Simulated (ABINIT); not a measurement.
# Ga2O3 (C2/m): changed settings of a GW run in ABINIT

A base run on Ga2O3 (C2/m), then changed inputs.

Calculated with ABINIT 10.8.3; LDA and many-body steps on it, plane waves.

## 1. The structure

Symmetry: C2/m, No. 12, monoclinic system. The conventional cell has a = 12.214 Å, b = 3.037 Å, c = 5.798 Å, α = 90.00°, β = 103.83°, γ = 90.00°. Nearest to Ga lie 4 O at 1.83 to 1.86 Å. Ga has 6 O at 1.94 to 2.07 Å nearest. Nearest to O lie 3 Ga at 1.83 to 1.94 Å. Nearest to O lie 4 Ga at 1.86 to 2.07 Å. O has 3 Ga at 1.83 to 1.94 Å nearest. Farther neighbours and most contacts between anions are not listed.

The cell and positions come from the Crystallography Open Database and are kept as given unless a step says otherwise.

## 2. Screening, 4×4×2 mesh, 109 bands, screening to 87.1 eV

This step: ABINIT 10.8.3; RPA screening on LDA, plane waves, norm-conserving pseudopotentials.

The RPA dielectric matrix is built and inverted for each q.

The input, run.abi:

```
acell 3*1.0 Angstrom
rprim 
  6.107000000000 -1.518550000000 0.000000000000
  6.107000000000 1.518550000000 0.000000000000
  -1.385988895900 0.000000000000 5.630008738000
ntypat 2
znucl 31 8
natom 10
typat 1 1 1 1 2 2 2 2 2 2
xred 
  0.090500000000 0.090500000000 0.794600000000
  0.909500000000 0.909500000000 0.205400000000
  0.658660000000 0.658660000000 0.314020000000
  0.341340000000 0.341340000000 0.685980000000
  0.164500000000 0.164500000000 0.109800000000
  0.835500000000 0.835500000000 0.890200000000
  0.173300000000 0.173300000000 0.563200000000
  0.826700000000 0.826700000000 0.436800000000
  0.495900000000 0.495900000000 0.256600000000
  0.504100000000 0.504100000000 0.743400000000
pp_dirpath "pseudos"
pseudos "Ga.upf, O.upf"
ecut 45
ngkpt 4 4 2
nshiftk 1
shiftk 0 0 0
kptopt 1
chksymbreak 0
istwfk *1
occopt 1
irdwfk 1
optdriver 3
nband 109
ecuteps 3.2
inclvkb 2
awtr 1
symchi 1
indata_prefix "in"
outdata_prefix "out"
tmpdata_prefix "tmp"
```

Run with:

```bash
> OMP_NUM_THREADS=1 mpirun -n 16 abinit run.abi > log
```

Log:

```text
.Version 10.8.3 of ABINIT. v10.8.2 released Aug 2026.

 Symmetries : space group C2/m (# 12); Bravais mC (1-face-center monocl.)
[... echo of the input left out ...]
== DATASET  1 ==================================================================
-   mpi_nproc: 16, omp_nthreads: 1 (-1 if OMP is not activated)

--- !DatasetInfo
iteration_state: {dtset: 1, }
dimensions: {natom: 10, nkpt: 14, mband: 109, nsppol: 1, nspinor: 1, nspden: 1, mpw: 10196, }
cutoff_energies: {ecut:  45.0, pawecutdg:  -1.0, }
electrons: {nelect:   1.20000000E+02, charge:   0.00000000E+00, occopt:   1.00000000E+00, tsmear:   1.00000000E-02, }

 SCREENING: Calculation of the susceptibility and dielectric matrices

 Based on a program developped by R.W. Godby, V. Olevano, G. Onida, and L. Reining.
 Incorporated in ABINIT by V. Olevano, G.-M. Rignanese, and M. Torrent.
.Using double precision arithmetic ; gwpc =  8

[... cell and pseudopotentials left out ...]
--------------------------------------------------------------------------------

 ==== K-mesh for the wavefunctions ====
 Number of points in the irreducible wedge :    14
[... list of points left out ...]
 Together with  4 symmetry operations and time-reversal symmetry
 yields    32 points in the full Brillouin Zone.

 ==== Q-mesh for the screening function ====
 Number of points in the irreducible wedge :    14
[... list of points left out ...]
 Together with  4 symmetry operations and time-reversal symmetry
 yields    32 points in the full Brillouin Zone.

 setmesh: FFT mesh size selected  =    45x   45x   45
          total number of points  =        91125

 vcoul_init : cutoff-mode = AUXILIARY_FUNCTION
 q-points for optical limit:   1
     1)      0.000010    0.000020    0.000030

- screening: taking advantage of time-reversal symmetry
- Maximum band index for partially occupied states nbvw = 60
- Remaining bands to be divided among processors   nbcw = 49
- Number of bands treated by each node ~3

 Number of electrons calculated from density =  120.0000; Expected =  120.0000
 average of density, n =  0.170290
 r_s =    1.1192
 omega_plasma =   39.8061 [eV]

 calculating chi0 at frequencies [eV] :
  1    0.000000E+00    0.000000E+00
  2    0.000000E+00    3.980612E+01

--------------------------------------------------------------------------------
  q-point number  1        q = ( 0.000000, 0.000000, 0.000000) [r.l.u.]
--------------------------------------------------------------------------------
[... chi0 elements left out ...]
 For q-point:  0.000010 0.000020 0.000030
  dielectric constant =   4.2751
  dielectric constant without local fields =   4.4136

  Average fulfillment of the sum rule on Im[epsilon] for q-point    1 :     19.57  [%]
[... wings left out ...]
  q-point number  2        q = ( 0.250000, 0.000000, 0.000000) [r.l.u.]
--------------------------------------------------------------------------------
[... chi0 elements left out ...]
  Average fulfillment of the sum rule on Im[epsilon] for q-point    2 :     22.82  [%]

 [... 12 further q-points ...]
```

Elapsed: 3.4 min, on 16 MPI ranks of Arm Neoverse V1, shared host; peak memory 24 GiB; 53 min of CPU time.

This step gave:

```yaml
eps_infinity_with_local_fields_on_this_mesh_along_the_program_s_q_direction: 4.275
the_same_without_local_fields: 4.414
plasma_frequency: 39.81 eV
plane_waves_in_the_screening_matrix: 193
```

Local fields lower ε∞ by 3 %. On a Γ-centred mesh this coarse the value itself is usually too large, while a short band sum pulls it down.

## 3. Base

The self-energy is evaluated for the states that the input lists, and the levels follow from it, in one-shot runs by the linearised quasiparticle equation.

This step: G0W0 on LDA, plane waves, norm-conserving pseudopotentials.

Changes to run.abi since step 2:

```diff
@@ -31,8 +31,17 @@
 irdwfk 1
-optdriver 3
+optdriver 4
 nband 109
+gwcalctyp 0
+ecutsigx 45
+symsigma 1
+nkptgw 2
+kptgw 
+  0.5000000000 0.5000000000 0.5000000000
+  0.0000000000 0.0000000000 0.0000000000
+bdgw 
+  59 62
+  59 62
 ecuteps 3.2
-inclvkb 2
-awtr 1
-symchi 1
+irdscr 1
+ppmodel 1
 indata_prefix "in"
```

Log:

```text
.Version 10.8.3 of ABINIT. v10.8.2 released Aug 2026.

 Symmetries : space group C2/m (# 12); Bravais mC (1-face-center monocl.)
[... echo of the input left out ...]
== DATASET  1 ==================================================================
-   mpi_nproc: 16, omp_nthreads: 1 (-1 if OMP is not activated)

--- !DatasetInfo
iteration_state: {dtset: 1, }
dimensions: {natom: 10, nkpt: 14, mband: 109, nsppol: 1, nspinor: 1, nspden: 1, mpw: 10196, }
cutoff_energies: {ecut:  45.0, pawecutdg:  -1.0, }
electrons: {nelect:   1.20000000E+02, charge:   0.00000000E+00, occopt:   1.00000000E+00, tsmear:   1.00000000E-02, }

 SIGMA: Calculation of the GW corrections

 Based on a program developped by R.W. Godby, V. Olevano, G. Onida, and L. Reining.
 Incorporated in ABINIT by V. Olevano, G.-M. Rignanese, and M. Torrent.
.Using double precision arithmetic ; gwpc =  8

[... cell and pseudopotentials left out ...]
--------------------------------------------------------------------------------

 ==== K-mesh for the wavefunctions ====
 Number of points in the irreducible wedge :    14
[... list of points left out ...]
 Together with  4 symmetry operations and time-reversal symmetry
 yields    32 points in the full Brillouin Zone.

 ==== Q-mesh for screening function ====
 Number of points in the irreducible wedge :    14
[... list of points left out ...]
 Together with  4 symmetry operations and time-reversal symmetry
 yields    32 points in the full Brillouin Zone.

 vcoul_init : cutoff-mode = AUXILIARY_FUNCTION
 q-points for optical limit:   1
     1)      0.000010    0.000020    0.000030
 setmesh: FFT mesh size selected  =    72x   72x   72
          total number of points  =       373248

 Number of electrons calculated from density =  120.0000; Expected =  120.0000
 average of density, n =  0.170290
 r_s =    1.1192
 omega_plasma =   39.8061 [eV]

 === KS Band Gaps ===
  >>>> For spin  1
   Minimum direct gap =   2.3649 [eV], located at k-point      :   0.0000  0.0000  0.0000
   Fundamental gap    =   2.3461 [eV], Top of valence bands at :   0.5000  0.5000  0.5000
                                       Bottom of conduction at :   0.0000  0.0000  0.0000
 SIGMA fundamental parameters:
 PLASMON POLE MODEL  1
 number of plane-waves for SigmaX                10161
 number of plane-waves for SigmaC and W            193
 number of plane-waves for wavefunctions         10161
 number of bands                                   109
 number of independent spin polarizations            1
 number of spinorial components                      1
 number of k-points in IBZ                          14
 number of q-points in IBZ                          14
 number of symmetry operations                       4
 number of k-points in BZ                           32
 number of q-points in BZ                           32
 number of frequencies for dSigma/dE                 9
 frequency step for dSigma/dE [eV]                0.25
 number of omega for Sigma on real axis              0
 max omega for Sigma on real axis  [eV]           0.00
 zcut for avoiding poles [eV]                     0.10

 EPSILON^-1 parameters (SCR file):
 dimension of the eps^-1 matrix on file            193
 dimension of the eps^-1 matrix used               193
 number of plane-waves for wavefunctions         10161
 number of bands                                   109
 number of q-points in IBZ                          14
 number of frequencies                               2
 number of real frequencies                          1
 number of imag frequencies                          1

 matrix elements of self-energy operator (all in [eV])

 Perturbative Calculation

--- !SelfEnergy_ee
iteration_state: {dtset: 1, }
kpoint     : [   0.500,    0.500,    0.500, ]
spin       : 1
KS_gap     :    5.093
QP_gap     :    7.651
Delta_QP_KS:    2.557
data: !SigmaeeData |
     Band     E0 <VxcDFT>   SigX SigC(E0)      Z dSigC/dE  Sig(E)    E-E0       E
       59   4.150 -20.339 -26.371   5.321   0.789  -0.268 -20.900  -0.561   3.590
       60   4.755 -20.162 -26.340   5.485   0.787  -0.270 -20.708  -0.546   4.209
       61   9.848 -17.306 -12.048  -2.834   0.830  -0.205 -15.294   2.012  11.860
       62   9.967 -16.652 -11.337  -2.954   0.829  -0.207 -14.696   1.956  11.923

--- !SelfEnergy_ee
iteration_state: {dtset: 1, }
kpoint     : [   0.000,    0.000,    0.000, ]
spin       : 1
KS_gap     :    2.365
QP_gap     :    4.488
Delta_QP_KS:    2.123
data: !SigmaeeData |
     Band     E0 <VxcDFT>   SigX SigC(E0)      Z dSigC/dE  Sig(E)    E-E0       E
       59   4.465 -20.362 -26.216   5.201   0.790  -0.266 -20.877  -0.516   3.950
       60   4.736 -20.693 -26.865   5.466   0.788  -0.268 -21.249  -0.556   4.180
       61   7.101 -15.723 -11.112  -2.750   0.842  -0.188 -14.155   1.567   8.668
       62  10.307 -16.357 -10.605  -3.192   0.833  -0.200 -14.224   2.133  12.440

== END DATASET(S) ==============================================================
================================================================================

 -outvars: echo values of variables after computation  --------
           etotal      0.0000000000E+00
            nband         109
             nkpt          14
          spgroup          12
 [... the other variables as echoed above ...]

 Calculation completed.
```

Wall time 10 s (16 MPI ranks); peak memory 9.1 GiB.

This step gave:

* G0W0 gap on the points computed: 4.459 eV
* starting gap on the mesh: 2.346 eV
* k of the valence top: 0.5, 0.5, 0.5
* k of the conduction bottom: 0, 0, 0
* Z at the valence top: 0.787
* Z at the conduction bottom: 0.842
* least direct G0W0 gap on the computed points: 4.488 eV

The gap on the mesh goes from 2.35 eV to 4.46 eV, a correction of +2.11 eV.

## 4. Scissors in G

Changes to run.abi since step 3:

```diff
@@ -46,2 +46,3 @@
 ppmodel 1
+mbpt_sciss 1.0 eV
 indata_prefix "in"
```

Log:

```text
.Version 10.8.3 of ABINIT. v10.8.2 released Aug 2026.

 Symmetries : space group C2/m (# 12); Bravais mC (1-face-center monocl.)
[... echo of the input left out ...]
== DATASET  1 ==================================================================
-   mpi_nproc: 16, omp_nthreads: 1 (-1 if OMP is not activated)

--- !DatasetInfo
iteration_state: {dtset: 1, }
dimensions: {natom: 10, nkpt: 14, mband: 109, nsppol: 1, nspinor: 1, nspden: 1, mpw: 10196, }
cutoff_energies: {ecut:  45.0, pawecutdg:  -1.0, }
electrons: {nelect:   1.20000000E+02, charge:   0.00000000E+00, occopt:   1.00000000E+00, tsmear:   1.00000000E-02, }

 SIGMA: Calculation of the GW corrections

 Based on a program developped by R.W. Godby, V. Olevano, G. Onida, and L. Reining.
 Incorporated in ABINIT by V. Olevano, G.-M. Rignanese, and M. Torrent.
.Using double precision arithmetic ; gwpc =  8

[... cell and pseudopotentials left out ...]
--------------------------------------------------------------------------------

 ==== K-mesh for the wavefunctions ====
 Number of points in the irreducible wedge :    14
[... list of points left out ...]
 Together with  4 symmetry operations and time-reversal symmetry
 yields    32 points in the full Brillouin Zone.

 ==== Q-mesh for screening function ====
 Number of points in the irreducible wedge :    14
[... list of points left out ...]
 Together with  4 symmetry operations and time-reversal symmetry
 yields    32 points in the full Brillouin Zone.

 vcoul_init : cutoff-mode = AUXILIARY_FUNCTION
 q-points for optical limit:   1
     1)      0.000010    0.000020    0.000030
 setmesh: FFT mesh size selected  =    72x   72x   72
          total number of points  =       373248

 Number of electrons calculated from density =  120.0000; Expected =  120.0000
[...]
max omega for Sigma on real axis  [eV]           0.00
 zcut for avoiding poles [eV]                     0.10
 scissor energy [eV]                              1.00

 EPSILON^-1 parameters (SCR file):
 dimension of the eps^-1 matrix on file            193
 dimension of the eps^-1 matrix used               193
 number of plane-waves for wavefunctions         10161
 number of bands                                   109
 number of q-points in IBZ                          14
 number of frequencies                               2
 number of real frequencies                          1
 number of imag frequencies                          1

 matrix elements of self-energy operator (all in [eV])

 Perturbative Calculation

--- !SelfEnergy_ee
iteration_state: {dtset: 1, }
kpoint     : [   0.500,    0.500,    0.500, ]
spin       : 1
KS_gap     :    5.093
QP_gap     :    7.768
Delta_QP_KS:    2.675
data: !SigmaeeData |
     Band     E0 <VxcDFT>   SigX SigC(E0)      Z dSigC/dE  Sig(E)    E-E0       E
       59   4.150 -20.339 -26.371   5.348   0.790  -0.266 -20.879  -0.540   3.610
       60   4.755 -20.162 -26.340   5.510   0.788  -0.269 -20.688  -0.526   4.229
       61   9.848 -17.306 -12.048  -2.876   0.832  -0.202 -15.157   2.149  11.997
[...]
--- !SelfEnergy_ee
iteration_state: {dtset: 1, }
kpoint     : [   0.000,    0.000,    0.000, ]
spin       : 1
KS_gap     :    2.365
QP_gap     :    4.595
Delta_QP_KS:    2.230
data: !SigmaeeData |
     Band     E0 <VxcDFT>   SigX SigC(E0)      Z dSigC/dE  Sig(E)    E-E0       E
[...]
61   7.101 -15.723 -11.112  -2.789   0.844  -0.185 -14.029   1.693   8.794
       62  10.307 -16.357 -10.605  -3.226   0.834  -0.199 -14.083   2.274  12.581

== END DATASET(S) ==============================================================
================================================================================

 -outvars: echo values of variables after computation  --------
           etotal      0.0000000000E+00
            nband         109
             nkpt          14
          spgroup          12
 [... the other variables as echoed above ...]

 Calculation completed.
```

It took 10 s on 16 MPI ranks; peak memory 9.1 GiB; 2.7 min of CPU time.

Numbers from this step:

```yaml
g0w0_gap_on_the_points_computed: 4.565 eV
starting_gap_on_the_mesh: 2.346 eV
k_of_the_valence_top: 0.5, 0.5, 0.5
k_of_the_conduction_bottom: 0, 0, 0
z_at_the_valence_top: 0.788
z_at_the_conduction_bottom: 0.844
least_direct_g0w0_gap_on_the_computed_points: 4.594 eV
```

## 5. Fewer bands in the self-energy

Changes to run.abi since step 4:

```diff
@@ -32,3 +32,3 @@
 optdriver 4
-nband 109
+nband 70
 gwcalctyp 0
@@ -46,3 +46,2 @@
 ppmodel 1
-mbpt_sciss 1.0 eV
 indata_prefix "in"
```

Log:

```text
.Version 10.8.3 of ABINIT. v10.8.2 released Aug 2026.

 Symmetries : space group C2/m (# 12); Bravais mC (1-face-center monocl.)
[... echo of the input left out ...]
== DATASET  1 ==================================================================
-   mpi_nproc: 16, omp_nthreads: 1 (-1 if OMP is not activated)

--- !DatasetInfo
iteration_state: {dtset: 1, }
dimensions: {natom: 10, nkpt: 14, mband: 70, nsppol: 1, nspinor: 1, nspden: 1, mpw: 10196, }
cutoff_energies: {ecut:  45.0, pawecutdg:  -1.0, }
electrons: {nelect:   1.20000000E+02, charge:   0.00000000E+00, occopt:   1.00000000E+00, tsmear:   1.00000000E-02, }

 SIGMA: Calculation of the GW corrections

 Based on a program developped by R.W. Godby, V. Olevano, G. Onida, and L. Reining.
 Incorporated in ABINIT by V. Olevano, G.-M. Rignanese, and M. Torrent.
.Using double precision arithmetic ; gwpc =  8

[... cell and pseudopotentials left out ...]
--------------------------------------------------------------------------------

 ==== K-mesh for the wavefunctions ====
 Number of points in the irreducible wedge :    14
[... list of points left out ...]
 Together with  4 symmetry operations and time-reversal symmetry
 yields    32 points in the full Brillouin Zone.

 ==== Q-mesh for screening function ====
 Number of points in the irreducible wedge :    14
[... list of points left out ...]
 Together with  4 symmetry operations and time-reversal symmetry
 yields    32 points in the full Brillouin Zone.

 vcoul_init : cutoff-mode = AUXILIARY_FUNCTION
 q-points for optical limit:   1
     1)      0.000010    0.000020    0.000030
 setmesh: FFT mesh size selected  =    72x   72x   72
          total number of points  =       373248

 Number of electrons calculated from density =  120.0000; Expected =  120.0000
[...]
number of omega for Sigma on real axis              0
 max omega for Sigma on real axis  [eV]           0.00
 zcut for avoiding poles [eV]                     0.10

 EPSILON^-1 parameters (SCR file):
 dimension of the eps^-1 matrix on file            193
 dimension of the eps^-1 matrix used               193
 number of plane-waves for wavefunctions         10161
 number of bands                                   109
 number of q-points in IBZ                          14
 number of frequencies                               2
 number of real frequencies                          1
 number of imag frequencies                          1

 matrix elements of self-energy operator (all in [eV])

 Perturbative Calculation

--- !SelfEnergy_ee
iteration_state: {dtset: 1, }
kpoint     : [   0.500,    0.500,    0.500, ]
spin       : 1
KS_gap     :    5.093
QP_gap     :    8.011
Delta_QP_KS:    2.918
data: !SigmaeeData |
     Band     E0 <VxcDFT>   SigX SigC(E0)      Z dSigC/dE  Sig(E)    E-E0       E
       59   4.150 -20.339 -26.371   5.941   0.797  -0.254 -20.412  -0.073   4.078
       60   4.755 -20.162 -26.340   6.091   0.796  -0.257 -20.231  -0.069   4.686
       61   9.848 -17.306 -12.048  -1.895   0.847  -0.180 -14.457   2.849  12.697
[...]
--- !SelfEnergy_ee
iteration_state: {dtset: 1, }
kpoint     : [   0.000,    0.000,    0.000, ]
spin       : 1
KS_gap     :    2.365
QP_gap     :    4.627
Delta_QP_KS:    2.263
data: !SigmaeeData |
     Band     E0 <VxcDFT>   SigX SigC(E0)      Z dSigC/dE  Sig(E)    E-E0       E
[...]
61   7.101 -15.723 -11.112  -2.039   0.854  -0.171 -13.526   2.197   9.298
       62  10.307 -16.357 -10.605  -2.219   0.851  -0.175 -13.350   3.007  13.313

== END DATASET(S) ==============================================================
================================================================================

 -outvars: echo values of variables after computation  --------
           etotal      0.0000000000E+00
            nband          70
             nkpt          14
          spgroup          12
 [... the other variables as echoed above ...]

 Calculation completed.
```

It took 9.4 s on 16 MPI ranks; peak memory 9 GiB; 2.4 min of CPU time.

This step gave:

```
G0W0 gap on the points computed              : 4.612 eV
starting gap on the mesh                     : 2.346 eV
k of the valence top                         : 0.5, 0.5, 0.5
k of the conduction bottom                   : 0, 0, 0
Z at the valence top                         : 0.796
Z at the conduction bottom                   : 0.854
least direct G0W0 gap on the computed points : 4.628 eV
```

[end of part 1 of 3]

[Paths, hosts, dates, memory and timing lines, banners, echoed tables and standing remarks are left out of the program output.]

[Logs are printed without paths, hosts, clocks, repeated set-up lines and the standing remarks that a program may print on its own settings, such as how far it seeks lower states.]

[Runs of the session that timed out or met a known fault of the program may be left out.]

[Hosts, paths, dates, database ids (printed as entryN), source tags and the programs' standing remarks are cut or masked in the printed files.]

[G0W0 gaps are taken among the corrected bands and points alone; a level outside them can change the order at an edge.]

[Where the unnamed code stands beside ABINIT at settings called matched, ABINIT's density can come from a denser mesh and the files from another edition; pairs whose starting gaps differed by over 0.03 eV were left out, so agreement reads better than it is.]
